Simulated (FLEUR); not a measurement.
# MnSe: cost and accuracy of the basis cutoff, part 3 of 4

Aim: see how far the moments and order energies of MnSe move with the basis cutoff, and what each rung costs.

FLEUR MaX-R8.1; PBE with U = 3.2 eV on Mn d; all-electron FLAPW, Dirac cores, scalar-relativistic bands.

So far, largest spin moment in the muffin-tin sphere (μB): step 2 (rung 1 (Kmax 2.16 1/bohr), start ferro +) 3.99; step 4 (rung 2 (Kmax 2.7 1/bohr), start ferro +) 4.48; step 5 (rung 2 (Kmax 2.7 1/bohr), start antiferro q=(0,0,1/2) +-) 4.40; step 6 (rung 3 (Kmax 3.24 1/bohr), start ferro +) 4.55; step 7 (rung 3 (Kmax 3.24 1/bohr), start antiferro q=(0,0,1/2) +-) 4.48.

The database entry behind the starting cell is an old determination (1938), so it need not match the best structure at ambient conditions.

### Step 8. Rung 4 (Kmax 3.78 1/bohr), start ferro +

The k list default-1 (kpts.xml, not shown) is a Γ-centred 6×6×6 mesh.

File inp.xml:

```
<?xml version="1.0" encoding="UTF-8" standalone="no"?>
<fleurInput fleurInputVersion="0.39">
   <comment>
      MnSe
   </comment>
   <calculationSetup>
      <cutoffs Kmax="3.78" Gmax="11.3" GmaxXC="11.3" numbands="0"/>
      <scfLoop itmax="130" minDistance="0.0001" maxIterBroyd="15" imix="Anderson" alpha="0.05" precondParam="0.0" spinf="2.0" sdNocoIR="T"/>
      <coreElectrons ctail="T" frcor="F" kcrel="0" coretail_lmax="0"/>
      <xcFunctional name="pbe" relativisticCorrections="F"/>
      <magnetism jspins="2"/>
      <soc l_soc="F" theta="0.0" phi="0.0" spav="F"/>
      <expertModes spex="0" secvar="F"/>
      <geometryOptimization l_f="F" forcealpha="1.0" forcemix="BFGS" epsdisp="0.00001" epsforce="0.00001"/>
      <ldaU l_linMix="F" mixParam="0.05" spinf="1.0"/>
   </calculationSetup>
   <cell>
      <bzIntegration valenceElectrons="31.0" mode="hist" fermiSmearingEnergy="0.00183747">
         <kPointListSelection listName="default-1"/>
         <xi:include xmlns:xi="http://www.w3.org/2001/XInclude" href="kpts.xml"> </xi:include>
      </bzIntegration>
      <xi:include xmlns:xi="http://www.w3.org/2001/XInclude" href="sym.xml"> </xi:include>
      <bulkLattice scale="1.0">
         <bravaisMatrix>
            <row-1>    0.0000000000000000     5.4991030225859996     5.4991030225859996</row-1>
            <row-2>    5.4991030225859996     0.0000000000000000     5.4991030225859996</row-2>
            <row-3>    5.4991030225859996     5.4991030225859996     0.0000000000000000</row-3>
         </bravaisMatrix>
      </bulkLattice>
   </cell>
   <atomSpecies>
      <species name="Manganese 4.500" element="Mn" atomicNumber="25">
         <mtSphere radius="2.32" gridPoints="767" logIncrement="0.016"/>
         <atomicCutoffs lmax="8" lnonsphr="6"/>
         <electronConfig flipSpins="F">
            <coreConfig>(1s1/2) (2s1/2) (2p1/2) (2p3/2)</coreConfig>
            <valenceConfig>(3s1/2) (3p1/2) (3p3/2) (4s1/2) (3d3/2) (3d5/2)</valenceConfig>
            <stateOccupation state="(3d3/2)" spinUp="1.75" spinDown="0.25"/>
            <stateOccupation state="(3d5/2)" spinUp="3.0" spinDown="0.0"/>
         </electronConfig>
         <energyParameters s="4" p="4" d="3" f="4"/>
         <ldaU l="2" U="3.2" J="0.0" l_amf="F"/>
         <lo type="SCLO" l="0" n="3" eDeriv="0"/>
         <lo type="SCLO" l="1" n="3" eDeriv="0"/>
      </species>
      <species name="Selenium (Se)" element="Se" atomicNumber="34">
         <mtSphere radius="2.32" gridPoints="767" logIncrement="0.016"/>
         <atomicCutoffs lmax="8" lnonsphr="6"/>
         <electronConfig flipSpins="F">
            <coreConfig>(1s1/2) (2s1/2) (2p1/2) (2p3/2) (3s1/2) (3p1/2) (3p3/2)</coreConfig>
            <valenceConfig>(4s1/2) (3d3/2) (3d5/2) (4p1/2) (4p3/2)</valenceConfig>
            <stateOccupation state="(4p1/2)" spinUp="0.666667" spinDown="0.666667"/>
            <stateOccupation state="(4p3/2)" spinUp="1.333333" spinDown="1.333333"/>
         </electronConfig>
         <energyParameters s="4" p="4" d="3" f="4"/>
      </species>
   </atomSpecies>
   <atomGroups>
      <atomGroup species="Manganese 4.500">
         <relPos label="                   1">.0000000000 .0000000000 .0000000000</relPos>
         <force calculate="T" relaxXYZ="TTT"/>
      </atomGroup>
      <atomGroup species="Selenium (Se)">
         <relPos label="                   2">1.000/4.000 1.000/4.000 1.000/4.000</relPos>
         <force calculate="T" relaxXYZ="TTT"/>
      </atomGroup>
   </atomGroups>
   <output dos="F" band="F" slice="F">
      <bandDOS minEnergy="-.5*Htr" maxEnergy="0.5*Htr" sigma="0.015" storeEVData="T"/>
      <plotting iplot="0" polar="F">
         <plot TwoD="T" vec1="  1.0  0.0  0.0" vec2="  0.0  1.0  0.0" vec3="  0.0  0.0  1.0" zero="  0.0  0.0  0.0" file="plot"/>
      </plotting>
      <moessbauerParams electricFieldGradient="F" isomerShift="F" coreHyperfine="F" valenceHyperfine="F"/>
   </output>
</fleurInput>
```

File crystal.txt:

```
MnSe
&input film=F cartesian=F /
0.00000000000  2.91000000000  2.91000000000
2.91000000000  0.00000000000  2.91000000000
2.91000000000  2.91000000000  0.00000000000
1.8897261246
1.0 1.0 1.0

2
25 0.00000000000  0.00000000000  0.00000000000 : 4.500
34 0.25000000000  0.25000000000  0.25000000000

&kpt div1=6 div2=6 div3=6 gamma=T /
```

Command:

```console
> OMP_NUM_THREADS=1 inpgen -f crystal.txt > inpgen.log  # inp.xml is then edited as shown
> OMP_NUM_THREADS=1 mpirun -n 4 fleur_MPI > fleur.log
```

Output:

```text
[banner, memory and clock lines left out]
Welcome to FLEUR        (www.flapw.de)
      MaX-Release 8.1          (www.max-centre.eu)

 ========== k-point set info ==========
 Selected k-point list: default-1
 k-point list type: mesh
 6 x 6 x 6
 Number of k points: 16

 [... set-up left out ...]
 no density matrix found ... skipping LDA+U
 Reset of history
 Iteration:     1   Distance:       5.18564447 me/bohr^3
 Iteration:     2   Distance:       5.85645102 me/bohr^3
 Iteration:     3   Distance:       5.52051951 me/bohr^3
 Iteration:     4   Distance:       2.05140796 me/bohr^3
[...]
[... left out ...]
            <freeEnergy value="-3588.8696094931"/>
            <extrapolationTo0K value="-3588.8696094931"/>
         </totalEnergy>
         [... left out ...]
         <ldaUDensityMatrixConvergence>
            <distance spin="1" distance="0.000000"/>
            <distance spin="2" distance="0.000001"/>
         </ldaUDensityMatrixConvergence>
         <densityConvergence units="me/bohr^3">
            <chargeDensity spin="1" distance="0.0000216657"/>
            <chargeDensity spin="2" distance="0.0000249803"/>
            <overallChargeDensity distance="0.0000319908"/>
            <spinDensity distance="0.0000341090"/>
         </densityConvergence>
      </iteration>
```

Elapsed: 19 s, on 4 MPI ranks of Arm Neoverse N1, shared host; peak memory 0.21 GiB; 77 s of CPU time.

This step gave:

```yaml
free_energy: -97658.1171 eV
program_s_band_gap_on_this_mesh_in_a_metal_only_a_level_spacing: 0.8077 eV
magnetization: 5 μB
final_state: ferromagnetic
largest_moment: 4.563 μB
```

The largest moment moves by +0.01 μB from rung 3, at 1.5 times its CPU time.

### Step 9. Rung 4 (Kmax 3.78 1/bohr), start antiferro q=(0,0,1/2) +-

The k list default-1 (kpts.xml, not shown) is a Γ-centred 6×6×3 mesh.

inp.xml, as its differences from that of step 8:

```diff
@@ -17,3 +17,3 @@
    <cell>
-      <bzIntegration valenceElectrons="31.0" mode="hist" fermiSmearingEnergy="0.00183747">
+      <bzIntegration valenceElectrons="62.0" mode="hist" fermiSmearingEnergy="0.00183747">
          <kPointListSelection listName="default-1"/>
@@ -26,3 +26,3 @@
             <row-2>    5.4991030225859996     0.0000000000000000     5.4991030225859996</row-2>
-            <row-3>    5.4991030225859996     5.4991030225859996     0.0000000000000000</row-3>
+            <row-3>   10.9982060451719992    10.9982060451719992     0.0000000000000000</row-3>
          </bravaisMatrix>
@@ -39,2 +39,16 @@
             <stateOccupation state="(3d5/2)" spinUp="3.0" spinDown="0.0"/>
+         </electronConfig>
+         <energyParameters s="4" p="4" d="3" f="4"/>
+         <ldaU l="2" U="3.2" J="0.0" l_amf="F"/>
+         <lo type="SCLO" l="0" n="3" eDeriv="0"/>
+         <lo type="SCLO" l="1" n="3" eDeriv="0"/>
+      </species>
+      <species name="Manganese -4.500" element="Mn" atomicNumber="25">
+         <mtSphere radius="2.32" gridPoints="767" logIncrement="0.016"/>
+         <atomicCutoffs lmax="8" lnonsphr="6"/>
+         <electronConfig flipSpins="F">
+            <coreConfig>(1s1/2) (2s1/2) (2p1/2) (2p3/2)</coreConfig>
+            <valenceConfig>(3s1/2) (3p1/2) (3p3/2) (4s1/2) (3d3/2) (3d5/2)</valenceConfig>
+            <stateOccupation state="(3d3/2)" spinUp="0.25" spinDown="1.75"/>
+            <stateOccupation state="(3d5/2)" spinUp="0.0" spinDown="3.0"/>
          </electronConfig>
@@ -62,4 +76,12 @@
       </atomGroup>
+      <atomGroup species="Manganese -4.500">
+         <relPos label="                   2">.0000000000 .0000000000 1.000/2.000</relPos>
+         <force calculate="T" relaxXYZ="TTT"/>
+      </atomGroup>
       <atomGroup species="Selenium (Se)">
-         <relPos label="                   2">1.000/4.000 1.000/4.000 1.000/4.000</relPos>
+         <relPos label="                   3">1.000/4.000 1.000/4.000 1.000/8.000</relPos>
+         <force calculate="T" relaxXYZ="TTT"/>
+      </atomGroup>
+      <atomGroup species="Selenium (Se)">
+         <relPos label="                   4">1.000/4.000 1.000/4.000 -3.000/8.000</relPos>
          <force calculate="T" relaxXYZ="TTT"/>
```

File crystal.txt:

```
MnSe
&input film=F cartesian=F /
0.00000000000  2.91000000000  2.91000000000
2.91000000000  0.00000000000  2.91000000000
5.82000000000  5.82000000000  0.00000000000
1.8897261246
1.0 1.0 1.0

4
25 0.00000000000  0.00000000000  0.00000000000 : 4.500
25 0.00000000000  0.00000000000  0.50000000000 : -4.500
34 0.25000000000  0.25000000000  0.12500000000
34 0.25000000000  0.25000000000  0.62500000000

&kpt div1=6 div2=6 div3=3 gamma=T /
```

Output:

```text
[banner, memory and clock lines left out]
Welcome to FLEUR        (www.flapw.de)
      MaX-Release 8.1          (www.max-centre.eu)

 ========== k-point set info ==========
 Selected k-point list: default-1
 k-point list type: mesh
 0 x 0 x 0
 Number of k points: 36

 [... set-up left out ...]
 no density matrix found ... skipping LDA+U
 Reset of history
 Iteration:     1   Distance:       5.16122320 me/bohr^3
 Iteration:     2   Distance:       5.18621950 me/bohr^3
 Iteration:     3   Distance:       4.87870893 me/bohr^3
 Iteration:     4   Distance:       2.04321697 me/bohr^3
[...]
[... left out ...]
            <freeEnergy value="-7177.7444118993"/>
            <extrapolationTo0K value="-7177.7444118993"/>
         </totalEnergy>
         [... left out ...]
         <ldaUDensityMatrixConvergence>
            <distance spin="1" distance="0.000002"/>
            <distance spin="2" distance="0.000002"/>
         </ldaUDensityMatrixConvergence>
         <densityConvergence units="me/bohr^3">
            <chargeDensity spin="1" distance="0.0000298391"/>
            <chargeDensity spin="2" distance="0.0000298392"/>
            <overallChargeDensity distance="0.0000402855"/>
            <spinDensity distance="0.0000440293"/>
         </densityConvergence>
      </iteration>
```

Run time: 3.1 min. Hardware: 4 MPI ranks; peak memory 0.49 GiB.

This step gave:

```
free energy                                                       : -195316.3756 eV
program's band gap on this mesh (in a metal only a level spacing) : 1.790 eV
magnetization                                                     : 0 μB
final state                                                       : antiferromagnetic
largest moment                                                    : 4.493 μB
```

This start lies -70.7 meV a seeded atom from the first, a change of +0.7 meV since rung 3; its largest moment is 4.49 μB.

### Step 10. Rung 5 (Kmax 4.32 1/bohr), start ferro +

The k list default-1 (kpts.xml, not shown) is a Γ-centred 6×6×6 mesh.

inp.xml, as its differences from that of step 9:

```diff
@@ -6,3 +6,3 @@
    <calculationSetup>
-      <cutoffs Kmax="3.78" Gmax="11.3" GmaxXC="11.3" numbands="0"/>
+      <cutoffs Kmax="4.32" Gmax="13.0" GmaxXC="13.0" numbands="0"/>
       <scfLoop itmax="130" minDistance="0.0001" maxIterBroyd="15" imix="Anderson" alpha="0.05" precondParam="0.0" spinf="2.0" sdNocoIR="T"/>
@@ -17,3 +17,3 @@
    <cell>
-      <bzIntegration valenceElectrons="62.0" mode="hist" fermiSmearingEnergy="0.00183747">
+      <bzIntegration valenceElectrons="31.0" mode="hist" fermiSmearingEnergy="0.00183747">
          <kPointListSelection listName="default-1"/>
@@ -26,3 +26,3 @@
             <row-2>    5.4991030225859996     0.0000000000000000     5.4991030225859996</row-2>
-            <row-3>   10.9982060451719992    10.9982060451719992     0.0000000000000000</row-3>
+            <row-3>    5.4991030225859996     5.4991030225859996     0.0000000000000000</row-3>
          </bravaisMatrix>
@@ -39,16 +39,2 @@
             <stateOccupation state="(3d5/2)" spinUp="3.0" spinDown="0.0"/>
-         </electronConfig>
-         <energyParameters s="4" p="4" d="3" f="4"/>
-         <ldaU l="2" U="3.2" J="0.0" l_amf="F"/>
-         <lo type="SCLO" l="0" n="3" eDeriv="0"/>
-         <lo type="SCLO" l="1" n="3" eDeriv="0"/>
-      </species>
-      <species name="Manganese -4.500" element="Mn" atomicNumber="25">
-         <mtSphere radius="2.32" gridPoints="767" logIncrement="0.016"/>
-         <atomicCutoffs lmax="8" lnonsphr="6"/>
-         <electronConfig flipSpins="F">
-            <coreConfig>(1s1/2) (2s1/2) (2p1/2) (2p3/2)</coreConfig>
-            <valenceConfig>(3s1/2) (3p1/2) (3p3/2) (4s1/2) (3d3/2) (3d5/2)</valenceConfig>
-            <stateOccupation state="(3d3/2)" spinUp="0.25" spinDown="1.75"/>
-            <stateOccupation state="(3d5/2)" spinUp="0.0" spinDown="3.0"/>
          </electronConfig>
@@ -76,12 +62,4 @@
       </atomGroup>
-      <atomGroup species="Manganese -4.500">
-         <relPos label="                   2">.0000000000 .0000000000 1.000/2.000</relPos>
-         <force calculate="T" relaxXYZ="TTT"/>
-      </atomGroup>
       <atomGroup species="Selenium (Se)">
-         <relPos label="                   3">1.000/4.000 1.000/4.000 1.000/8.000</relPos>
-         <force calculate="T" relaxXYZ="TTT"/>
-      </atomGroup>
-      <atomGroup species="Selenium (Se)">
-         <relPos label="                   4">1.000/4.000 1.000/4.000 -3.000/8.000</relPos>
+         <relPos label="                   2">1.000/4.000 1.000/4.000 1.000/4.000</relPos>
          <force calculate="T" relaxXYZ="TTT"/>
```

File crystal.txt:

```
MnSe
&input film=F cartesian=F /
0.00000000000  2.91000000000  2.91000000000
2.91000000000  0.00000000000  2.91000000000
2.91000000000  2.91000000000  0.00000000000
1.8897261246
1.0 1.0 1.0

2
25 0.00000000000  0.00000000000  0.00000000000 : 4.500
34 0.25000000000  0.25000000000  0.25000000000

&kpt div1=6 div2=6 div3=6 gamma=T /
```

Output:

```text
[banner, memory and clock lines left out]
Welcome to FLEUR        (www.flapw.de)
      MaX-Release 8.1          (www.max-centre.eu)

 ========== k-point set info ==========
 Selected k-point list: default-1
 k-point list type: mesh
 6 x 6 x 6
 Number of k points: 16

 [... set-up left out ...]
 no density matrix found ... skipping LDA+U
 Reset of history
 Iteration:     1   Distance:       5.25112220 me/bohr^3
 Iteration:     2   Distance:       6.00747627 me/bohr^3
 Iteration:     3   Distance:       5.65795499 me/bohr^3
 Iteration:     4   Distance:       2.12176092 me/bohr^3
[...]
[... left out ...]
            <freeEnergy value="-3588.8722919509"/>
            <extrapolationTo0K value="-3588.8722919509"/>
         </totalEnergy>
         [... left out ...]
         <ldaUDensityMatrixConvergence>
            <distance spin="1" distance="0.000001"/>
            <distance spin="2" distance="0.000001"/>
         </ldaUDensityMatrixConvergence>
         <densityConvergence units="me/bohr^3">
            <chargeDensity spin="1" distance="0.0000663096"/>
            <chargeDensity spin="2" distance="0.0000432901"/>
            <overallChargeDensity distance="0.0000951909"/>
            <spinDensity distance="0.0000589975"/>
         </densityConvergence>
      </iteration>
```

The job ended after 37 s (4 MPI ranks; peak memory 0.22 GiB; 2.5 min of CPU time).

This step gave:

```
free energy                                                       : -97658.1901 eV
program's band gap on this mesh (in a metal only a level spacing) : 0.8021 eV
magnetization                                                     : 5 μB
final state                                                       : ferromagnetic
largest moment                                                    : 4.563 μB
```

The largest moment is that of rung 4, at 1.9 times its CPU time.

(Continued in part 4 of 4.)

[Logs and program files are shortened in this print: banners, set-up blocks, solver, clock and traceback lines can be left out without a mark of their own.]

[Logs are printed without paths, hosts, clocks, repeated set-up lines and the standing remarks that a program may print on its own settings, such as how far it seeks lower states.]

[Hosts, paths, dates, database ids (printed as entryN), source tags and the programs' standing remarks are cut or masked in the printed files.]

[Where a cell is said to come from a database of computed structures, the database is the Materials Project.]
